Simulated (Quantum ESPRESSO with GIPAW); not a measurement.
# 31P and 17O NMR of KPO3, calculated

Aim: the magnetic shielding of every site in KPO3.

Program: Quantum ESPRESSO with GIPAW 8.0dev (patched build). Level of theory: DFT, PBEsol, plane-wave PAW (pslibrary 1.0.0 recipes), scalar-relativistic, GIPAW; a patched development version of the program. Results are calculated unless marked as measured.

### 1. The starting structure

The structure is orthorhombic, space group Pnma (No. 62). Conventional cell: a = 4.540 Å, b = 5.890 Å, c = 12.800 Å, α = 90.00°, β = 90.00°, γ = 90.00°. Nearest to K lie 8 O at 2.79 to 3.39 Å and 1 P at 3.36 Å. Nearest to P lie 4 O at 1.50 to 1.63 Å. Nearest to O lie 1 P at 1.50 Å and 3 K at 2.79 to 2.92 Å. Nearest to O lie 3 P at 1.63 to 3.02 Å and 2 K at 3.39 Å. Farther neighbours and most contacts between anions are not listed.

The cell is an entry of the Crystallography Open Database; it need not be the form that is stable at ambient conditions.

This structure had its atoms relaxed beforehand (DFT, PBEsol, plane-wave PAW (pslibrary 1.0.0 recipes), Quantum ESPRESSO with GIPAW), starting from the database entry, since shieldings follow bond lengths closely.

### 2. Self-consistent run

First the ground state. The response equations take the occupied wavefunctions as exact, so conv_thr is set much tighter than for an energy. No empty states are asked for: the response is solved without them. The mesh has a spacing of 0.36 Å⁻¹ at most. The PAW files were made with ld1.x from the pslibrary 1.0.0 recipes, with GIPAW reconstruction switched on.

Input file scf.in:

```
&control
  calculation = 'scf'
  prefix = 'x'
  outdir = './tmp/'
  pseudo_dir = './'
/
&system
  ibrav = 0
  nat = 20
  ntyp = 3
  ecutwfc = 55
  ecutrho = 330
  nbnd = 64
/
&electrons
  conv_thr = 1.0d-10
  mixing_beta = 0.7
  electron_maxstep = 100
/
ATOMIC_SPECIES
  K 39.098 K.pbesol-spn-kjpaw_psl.1.0.0-gipaw.UPF
  P 30.974 P.pbesol-n-kjpaw_psl.1.0.0-gipaw.UPF
  O 15.999 O.pbesol-n-kjpaw_psl.1.0.0-gipaw.UPF
CELL_PARAMETERS angstrom
  4.54000000 0.00000000 0.00000000
  0.00000000 5.89000000 0.00000000
  0.00000000 0.00000000 12.80000000
ATOMIC_POSITIONS crystal
  K 0.76745783 0.25000000 0.41233053
  K 0.23254217 0.75000000 0.58766947
  K 0.73254217 0.75000000 0.91233053
  K 0.26745783 0.25000000 0.08766947
  P 0.31109221 0.75000000 0.32635643
  P 0.68890779 0.25000000 0.67364357
  P 0.18890779 0.25000000 0.82635643
  P 0.81109221 0.75000000 0.17364357
  O 0.74361534 0.03069442 0.61704449
  O 0.25638466 0.53069442 0.38295551
  O 0.75638466 0.96930558 0.11704449
  O 0.24361534 0.46930558 0.88295551
  O 0.25638466 0.96930558 0.38295551
  O 0.74361534 0.46930558 0.61704449
  O 0.24361534 0.03069442 0.88295551
  O 0.75638466 0.53069442 0.11704449
  O 0.65420137 0.75000000 0.28789619
  O 0.34579863 0.25000000 0.71210381
  O 0.84579863 0.25000000 0.78789619
  O 0.15420137 0.75000000 0.21210381
K_POINTS automatic
  4 3 2 1 1 1
```

Command:

```sh
$ mpirun -np 4 pw.x -nk 4 -in scf.in > scf.out
```

What it wrote:

```text
using ibrav=0 with symmetry is DISCOURAGED, use correct ibrav instead

     bravais-lattice index     =            0
     lattice parameter (alat)  =       8.5794  a.u.
     unit-cell volume          =    2309.8178 (a.u.)^3
     number of atoms/cell      =           20
     number of atomic types    =            3
     number of electrons       =       128.00
     number of Kohn-Sham states=           64
     kinetic-energy cutoff     =      55.0000  Ry
     charge density cutoff     =     330.0000  Ry
     scf convergence threshold =      1.0E-10
     mixing beta               =       0.7000
     number of iterations used =            8  plain     mixing
     Exchange-correlation= SLA-PW-PSX-PSC
                           (   1   4  10   8   0   0   0)
[...]
K                 9.00    39.09800     K ( 1.00)
     P                 5.00    30.97400     P ( 1.00)
     O                 6.00    15.99900     O ( 1.00)

      8 Sym. Ops., with inversion, found ( 6 have fractional translation)
[...]
number of k points=     4
[...]
Dense  grid:   233759 G-vectors     FFT dimensions: (  50,  72, 144)

     Smooth grid:   127351 G-vectors     FFT dimensions: (  48,  54, 120)

     Check: negative core charge=   -0.000003

     Initial potential from superposition of free atoms

     starting charge     127.9251, renormalised to     128.0000
     Starting wfcs are   96 randomized atomic wfcs

     Self-consistent Calculation

     iteration #  1     ecut=    55.00 Ry     beta= 0.70
     Davidson diagonalization with overlap
     ethr =  1.00E-02,  avg # of iterations =  2.0

     total energy              =   -1153.68767604 Ry
     estimated scf accuracy    <       6.44386846 Ry

     iteration #  2     ecut=    55.00 Ry     beta= 0.70
     Davidson diagonalization with overlap
     ethr =  5.03E-03,  avg # of iterations =  9.5

     total energy              =   -1157.05625294 Ry
     estimated scf accuracy    <       7.98908399 Ry

     iteration #  3     ecut=    55.00 Ry     beta= 0.70
     Davidson diagonalization with overlap
     ethr =  5.03E-03,  avg # of iterations =  2.0

     total energy              =   -1156.62621440 Ry
     estimated scf accuracy    <       2.39138200 Ry

[...]
total energy              =   -1158.45110349 Ry
[...]
iteration # 32     ecut=    55.00 Ry     beta= 0.70
     Davidson diagonalization with overlap
     ethr =  1.59E-13,  avg # of iterations =  1.8

     total energy              =   -1158.45110349 Ry
     estimated scf accuracy    <          2.3E-10 Ry

     iteration # 33     ecut=    55.00 Ry     beta= 0.70
     Davidson diagonalization with overlap
     ethr =  1.59E-13,  avg # of iterations =  2.0

     End of self-consistent calculation
     [one-electron energies left out]

!    total energy              =   -1158.45110349 Ry
     total all-electron energy =     -9344.702949 Ry
     estimated scf accuracy    <          8.0E-11 Ry

     The total energy is the sum of the following terms:
     one-electron contribution =    -349.12819772 Ry
     hartree contribution      =     235.88675631 Ry
     xc contribution           =    -152.02509967 Ry
     ewald contribution        =    -404.23672239 Ry
     one-center paw contrib.   =    -488.94784001 Ry

     convergence has been achieved in  33 iterations
[...]
JOB DONE.
```

It took 2.7 min on 4 MPI ranks of Arm Neoverse V2, shared host; peak memory 1.8 GiB; 11 min of CPU time.

It converged in 33 cycles to an estimated accuracy of 8e-11 Ry, on 4 irreducible k-points.

### 3. GIPAW: job nmr

The job finds the current that a weak uniform field induces (applied as a long wave, q_gipaw) and the field that this current makes at each nucleus. On atoms with p or d valence electrons much of the paramagnetic part arises close to the nucleus, where the PAW partial waves rebuild the true states. pawproj makes the reconstruction use the PAW data sets' own projectors.

Input file nmr.in:

```
&inputgipaw
  job = 'nmr'
  prefix = 'x'
  tmp_dir = './tmp/'
  restart_mode = 'from_scratch'
  verbosity = 'low'
  q_gipaw = 0.01
  spline_ps = .true.
  conv_threshold = 1.0d-11
  use_nmr_macroscopic_shape = .false.
  pawproj(1) = .true.
  pawproj(2) = .true.
  pawproj(3) = .true.
/
```

Command:

```sh
$ mpirun -np 4 gipaw.x -in nmr.in > nmr.out
```

What it wrote:

```text
[banner, memory and clock lines left out]
[a note of our patched build left out]

     Parallelizing q-star over 1 images

     IMPORTANT: XC functional enforced from input :
     Exchange-correlation= PBESOL
                           (   1   4  10   8   0   0   0)
     Any further DFT definition will be discarded
     Please, verify this is what you really want

     Check: negative core charge=   -0.000003
[...]
projs nearly linearly dependent: l=0  n1,n2= 1, 2  s=  0.99583929
[...]
alpha_pv=     54.0773 eV

     spline_ps is .false., expect some extrapolation errors

     q-space interpolation up to    66.00 Rydberg

     GIPAW job: nmr
     NMR macroscopic correction: no
[...]
Computing the magnetic susceptibility     isolve=0    ethr=  0.1000E-10
     Starting from scratch
     k-point #    1 of     4      pool #  1    cpu time:       2.0
[...]
End of magnetic susceptibility calculation

     f-sum rule (1st term):
          -125.9461          0.0000          0.0000
             0.0000       -125.9057          0.0000
             0.0000          0.0000       -125.9535

     f-sum rule (2nd term):
            -2.6035          0.0000          0.0000
             0.0000         -2.6382          0.0000
             0.0000          0.0000         -2.6012

     f-sum rule (should be  -128.5460):
          -128.5497          0.0000          0.0000
             0.0000       -128.5439          0.0000
             0.0000          0.0000       -128.5547

[... susceptibilities left out ...]
     Contributions to the NMR chemical shifts: -------------------------------

     Macroscopic shape contribution in ppm:                    0.00
             0.0000          0.0000          0.0000
             0.0000          0.0000          0.0000
             0.0000          0.0000          0.0000

     Core contribution in ppm:

     Atom  1  K   pos: (  0.767458  0.324339  1.162518)  core sigma:        1192.38
     Atom  2  K   pos: (  0.232542  0.973018  1.656865)  core sigma:        1192.38
     Atom  3  K   pos: (  0.732542  0.973018  2.572209)  core sigma:        1192.38
     Atom  4  K   pos: (  0.267458  0.324339  0.247174)  core sigma:        1192.38
     Atom  5  P   pos: (  0.311092  0.973018  0.920124)  core sigma:         907.87
     Atom  6  P   pos: (  0.688908  0.324339  1.899259)  core sigma:         907.87
     Atom  7  P   pos: (  0.188908  0.324339  2.329815)  core sigma:         907.87
     Atom  8  P   pos: (  0.811092  0.973018  0.489568)  core sigma:         907.87
     Atom  9  O   pos: (  0.743615  0.039822  1.739685)  core sigma:         270.50
     Atom 10  O   pos: (  0.256385  0.688500  1.079698)  core sigma:         270.50
     Atom 11  O   pos: (  0.756385  1.257535  0.329993)  core sigma:         270.50
     Atom 12  O   pos: (  0.243615  0.608857  2.489390)  core sigma:         270.50
     Atom 13  O   pos: (  0.256385  1.257535  1.079698)  core sigma:         270.50
     Atom 14  O   pos: (  0.743615  0.608857  1.739685)  core sigma:         270.50
     Atom 15  O   pos: (  0.243615  0.039822  2.489390)  core sigma:         270.50
     Atom 16  O   pos: (  0.756385  0.688500  0.329993)  core sigma:         270.50
     Atom 17  O   pos: (  0.654201  0.973018  0.811690)  core sigma:         270.50
     Atom 18  O   pos: (  0.345799  0.324339  2.007694)  core sigma:         270.50
     Atom 19  O   pos: (  0.845799  0.324339  2.221381)  core sigma:         270.50
     Atom 20  O   pos: (  0.154201  0.973018  0.598002)  core sigma:         270.50

     Bare contribution in ppm:

     Atom  1  K   pos: (  0.767458  0.324339  1.162518)  bare sigma:         124.44
[...]
Atom  2  K   pos: (  0.232542  0.973018  1.656865)  bare sigma:         124.44
[...]
Atom  3  K   pos: (  0.732542  0.973018  2.572209)  bare sigma:         124.44
[...]
Atom  4  K   pos: (  0.267458  0.324339  0.247174)  bare sigma:         124.44
[...]
Atom  5  P   pos: (  0.311092  0.973018  0.920124)  bare sigma:         -38.94
[...]
Atom  6  P   pos: (  0.688908  0.324339  1.899259)  bare sigma:         -38.94
[...]
Atom  7  P   pos: (  0.188908  0.324339  2.329815)  bare sigma:         -38.94
[...]
Atom  8  P   pos: (  0.811092  0.973018  0.489568)  bare sigma:         -38.94
[...]
Atom  9  O   pos: (  0.743615  0.039822  1.739685)  bare sigma:          38.29
[...]
Atom 10  O   pos: (  0.256385  0.688500  1.079698)  bare sigma:          38.29
[...]
Atom 11  O   pos: (  0.756385  1.257535  0.329993)  bare sigma:          38.29
[...]
Atom 12  O   pos: (  0.243615  0.608857  2.489390)  bare sigma:          38.29
[...]
Atom 13  O   pos: (  0.256385  1.257535  1.079698)  bare sigma:          38.29
[...]
Atom 14  O   pos: (  0.743615  0.608857  1.739685)  bare sigma:          38.29
[...]
Atom 15  O   pos: (  0.243615  0.039822  2.489390)  bare sigma:          38.29
[...]
Atom 13  O   pos: (  0.256385  1.257535  1.079698)  para_oo sigma:          -4.17
[...]
Atom 14  O   pos: (  0.743615  0.608857  1.739685)  para_oo sigma:          -4.17
[...]
Atom 15  O   pos: (  0.243615  0.039822  2.489390)  para_oo sigma:          -4.17
[...]
Atom 16  O   pos: (  0.756385  0.688500  0.329993)  para_oo sigma:          -4.17
[...]
Atom 17  O   pos: (  0.654201  0.973018  0.811690)  para_oo sigma:          -3.33
[...]
Atom 18  O   pos: (  0.345799  0.324339  2.007694)  para_oo sigma:          -3.33
[...]
Atom 19  O   pos: (  0.845799  0.324339  2.221381)  para_oo sigma:          -3.33
[...]
Atom 20  O   pos: (  0.154201  0.973018  0.598002)  para_oo sigma:          -3.33
[...]
Paramagnetic US L_R Q_R contribution in ppm:

     Atom  1  K   pos: (  0.767458  0.324339  1.162518)  para_lq sigma:         106.15
[...]
Atom  2  K   pos: (  0.232542  0.973018  1.656865)  para_lq sigma:         106.15
[...]
Atom  3  K   pos: (  0.732542  0.973018  2.572209)  para_lq sigma:         106.15
[...]
Atom  4  K   pos: (  0.267458  0.324339  0.247174)  para_lq sigma:         106.15
[...]
Atom  5  P   pos: (  0.311092  0.973018  0.920124)  para_lq sigma:          26.09
[...]
Atom  6  P   pos: (  0.688908  0.324339  1.899259)  para_lq sigma:          26.09
[...]
Atom  7  P   pos: (  0.188908  0.324339  2.329815)  para_lq sigma:          26.09
[...]
Atom  8  P   pos: (  0.811092  0.973018  0.489568)  para_lq sigma:          26.09
[...]
Atom  9  O   pos: (  0.743615  0.039822  1.739685)  para_lq sigma:        -209.52
[...]
Atom 10  O   pos: (  0.256385  0.688500  1.079698)  para_lq sigma:        -209.52
[...]
Atom 11  O   pos: (  0.756385  1.257535  0.329993)  para_lq sigma:        -209.52
[...]
Atom 12  O   pos: (  0.243615  0.608857  2.489390)  para_lq sigma:        -209.52
[...]
Atom 13  O   pos: (  0.256385  1.257535  1.079698)  para_lq sigma:        -209.52
[...]
Atom 14  O   pos: (  0.743615  0.608857  1.739685)  para_lq sigma:        -209.52
[...]
Atom 15  O   pos: (  0.243615  0.039822  2.489390)  para_lq sigma:        -209.52
[...]
Atom 16  O   pos: (  0.756385  0.688500  0.329993)  para_lq sigma:        -209.52
[...]
Atom 17  O   pos: (  0.654201  0.973018  0.811690)  para_lq sigma:        -208.10
[...]
Atom 18  O   pos: (  0.345799  0.324339  2.007694)  para_lq sigma:        -208.10
[...]
Atom 19  O   pos: (  0.845799  0.324339  2.221381)  para_lq sigma:        -208.10
[...]
Atom 20  O   pos: (  0.154201  0.973018  0.598002)  para_lq sigma:        -208.10
[...]
Total NMR chemical shifts in ppm: ---------------------------------------
     (adopting the Simpson convention for anisotropy and asymmetry)-----------

     Atom  1  K   pos: (  0.767458  0.324339  1.162518)  Total sigma:        1214.94
          1229.3799          0.0000         -1.2687
            -0.0000       1206.8549         -0.0000
            -0.5850          0.0000       1208.5934

     K       1    anisotropy:     21.72    eta:    0.1172
[...]
Atom  2  K   pos: (  0.232542  0.973018  1.656865)  Total sigma:        1214.94
[... its tensor is left out ...]
     Atom  3  K   pos: (  0.732542  0.973018  2.572209)  Total sigma:        1214.94
[... its tensor is left out ...]
     Atom  4  K   pos: (  0.267458  0.324339  0.247174)  Total sigma:        1214.94
[... its tensor is left out ...]
     Atom  5  P   pos: (  0.311092  0.973018  0.920124)  Total sigma:         293.82
           182.3484         -0.0000         -2.6036
             0.0000        479.0561         -0.0000
           -32.9958         -0.0000        220.0670

     P       5    anisotropy:    277.85    eta:    0.2800
[...]
Atom  6  P   pos: (  0.688908  0.324339  1.899259)  Total sigma:         293.82
[... its tensor is left out ...]
     Atom  7  P   pos: (  0.188908  0.324339  2.329815)  Total sigma:         293.82
[... its tensor is left out ...]
     Atom  8  P   pos: (  0.811092  0.973018  0.489568)  Total sigma:         293.82
[... its tensor is left out ...]
     Atom  9  O   pos: (  0.743615  0.039822  1.739685)  Total sigma:         134.10
           115.4628        -11.0617         -2.2540
           -15.0761        178.1700         29.4405
            -1.3294         20.5104        108.6731

     O       9    anisotropy:     81.64    eta:    0.2448
[...]
Atom 10  O   pos: (  0.256385  0.688500  1.079698)  Total sigma:         134.10
[... its tensor is left out ...]
     Atom 11  O   pos: (  0.756385  1.257535  0.329993)  Total sigma:         134.10
[... its tensor is left out ...]
     Atom 12  O   pos: (  0.243615  0.608857  2.489390)  Total sigma:         134.10
[... its tensor is left out ...]
     Atom 13  O   pos: (  0.256385  1.257535  1.079698)  Total sigma:         134.10
[... its tensor is left out ...]
     Atom 14  O   pos: (  0.743615  0.608857  1.739685)  Total sigma:         134.10
[... its tensor is left out ...]
     Atom 15  O   pos: (  0.243615  0.039822  2.489390)  Total sigma:         134.10
[... its tensor is left out ...]
     Atom 16  O   pos: (  0.756385  0.688500  0.329993)  Total sigma:         134.10
[... its tensor is left out ...]
     Atom 17  O   pos: (  0.654201  0.973018  0.811690)  Total sigma:         111.29
           138.8922          0.0000        -52.0285
             0.0000         63.1980         -0.0000
           -50.6224         -0.0000        131.7740

     O      17    anisotropy:    113.24    eta:    0.2740
[...]
Atom 18  O   pos: (  0.345799  0.324339  2.007694)  Total sigma:         111.29
[... its tensor is left out ...]
     Atom 19  O   pos: (  0.845799  0.324339  2.221381)  Total sigma:         111.29
[... its tensor is left out ...]
     Atom 20  O   pos: (  0.154201  0.973018  0.598002)  Total sigma:         111.29
[... its tensor is left out ...]
```

It took 17 min on 4 MPI ranks; peak memory 1.2 GiB; 69 min of CPU time.

The f-sum rule is met to 0.0087 of 128.5 (0.007 %). Converged shieldings require that this miss be small, but a small miss does not prove them.

From the symmetric part of each tensor, with principal values σ11 ≤ σ22 ≤ σ33: σ_iso is their mean, the span is σ33 − σ11 and the skew 3(σ_iso − σ22)/span. (gipaw.x prints an anisotropy in another convention.)

| site | atom no. | atoms in cell | σ_iso (ppm) | span (ppm) | skew |
| --- | --- | --- | --- | --- | --- |
| K | 1 | 4 | 1214.9 | 22.6 | 0.85 |
| P | 5 | 4 | 293.8 | 303.8 | 0.66 |
| O(1) | 9 | 8 | 134.1 | 88.3 | 0.70 |
| O(2) | 17 | 4 | 111.3 | 123.6 | 0.67 |

The macroscopic shape term is switched off. For a spherical sample the valence susceptibility of this run would add about 8 ppm to every site, a rough estimate, since the susceptibility converges slowly and lacks part of the PAW terms. Differences within the crystal don't depend on it, but shieldings of different compounds can't be compared to better than a few ppm without it.

In this run the largest span is that of P (site symmetry m), with principal values 175.3, 227.1 and 479.1 ppm.

How the isotropic values are made up (ppm). The core part is that of the free atom's core; bare is the current of the smooth valence states; the last two are what the PAW spheres add to the diamagnetic and the paramagnetic current:

| site | core | bare | reconstruction, dia | reconstruction, para |
| --- | --- | --- | --- | --- |
| K | 1192.4 | 124.4 | -3.5 | -98.4 |
| P | 907.9 | -38.9 | -2.1 | -573.0 |
| O(1) | 270.5 | 38.3 | 17.5 | -192.2 |
| O(2) | 270.5 | 29.9 | 18.1 | -207.3 |

17O and 39K also have a quadrupolar coupling here. It is not given: on PAW files the efg job of this gipaw.x leaves out the augmentation charge of neighbouring atoms and can miss by tens of per cent.

### 4. From shieldings to shifts

Spectra are read against a reference compound, and shifts rise as shieldings fall. A slope other than one corrects for the functional's tendency to overstate or understate differences of shielding.

Shifts follow from reference lines fitted to measured solids with this functional and these files. 31P: δ = (270.1 − σ) / 1.143, zero at H3PO4 85%, fitted to 5 measured values, from AlPO4, BPO4, CsH2PO4, Li3PO4 and NH4H2PO4, with a scatter of 0.84 ppm r.m.s., on σ without the shape term. Kinds of site that fitted badly were split off after the misses were seen, so the scatter is that of the points kept.

Covalently bonded atoms count as neighbours within 1.18 times the sum of their radii. Otherwise a cation's neighbours lie within 1.2 times its shortest bond (1.3 for large cations, each anion's radius taken off where they differ), and an anion's are the cations that count it.

```
site  atom no.  atoms in cell                        surroundings     bonds (Å)  δ_iso (ppm)
   K         1              4                                 KO8  2.79 to 3.39            -
   P         5              4                             PO4, Q2  1.50 to 1.63        -20.8
O(1)         9              8     non-bridging on P; 4 neighbours  1.50 to 2.92            -
O(2)        17              4  bridging P-O-P, 134°; 4 neighbours  1.63 to 3.39            -
```

By surroundings the O shieldings are bridging P-O-P: 111.3; non-bridging on P: 134.1 ppm.

Simulated spectrum: 31P MAS at 10 kHz, 9.4 T (162.2 MHz), lines broadened by 1.2 ppm; rigid lattice, with dipolar and J couplings left out. Its lines over 1.5 % of the strongest:

| δ (ppm) | area |
| --- | --- |
| 164.2 | 0.02 |
| 102.6 | 0.13 |
| 40.9 | 0.86 |
| -20.8 | 1.00 |
| -82.4 | 0.40 |
| -144.1 | 0.28 |
| -205.8 | 0.06 |

Spinning sidebands lie 61.7 ppm apart.

### 5. Outcome

| Property | Result |
| --- | --- |
| 31P shift | -20.8 ppm |
| 17O shielding without shape term | 111.3, 134.1 ppm |
| 39K shielding without shape term | 1214.9 ppm |

What this shows: 31P has one site (PO4, Q2), with isotropic shift -20.8 ppm. No sound run at another cutoff or mesh is at hand, so convergence rests on the f-sum rule and on experience with these files. This build of gipaw.x prints that it is not audited and that its numbers are no references by themselves. It also reports spline_ps as false although the input sets it; why was not traced.

[Banner, clock, file and message-heading lines were taken out of the pw.x and gipaw.x logs.]

[Logs are printed without paths, hosts, clocks, repeated set-up lines and the standing remarks that a program may print on its own settings, such as how far it seeks lower states.]

[Hosts, paths, dates, database ids (printed as entryN), source tags and the programs' standing remarks are cut or masked in the printed files.]

[Where no reference line passes its bar on scatter, no shift is given, so a measured shift of this compound may stand uncompared.]
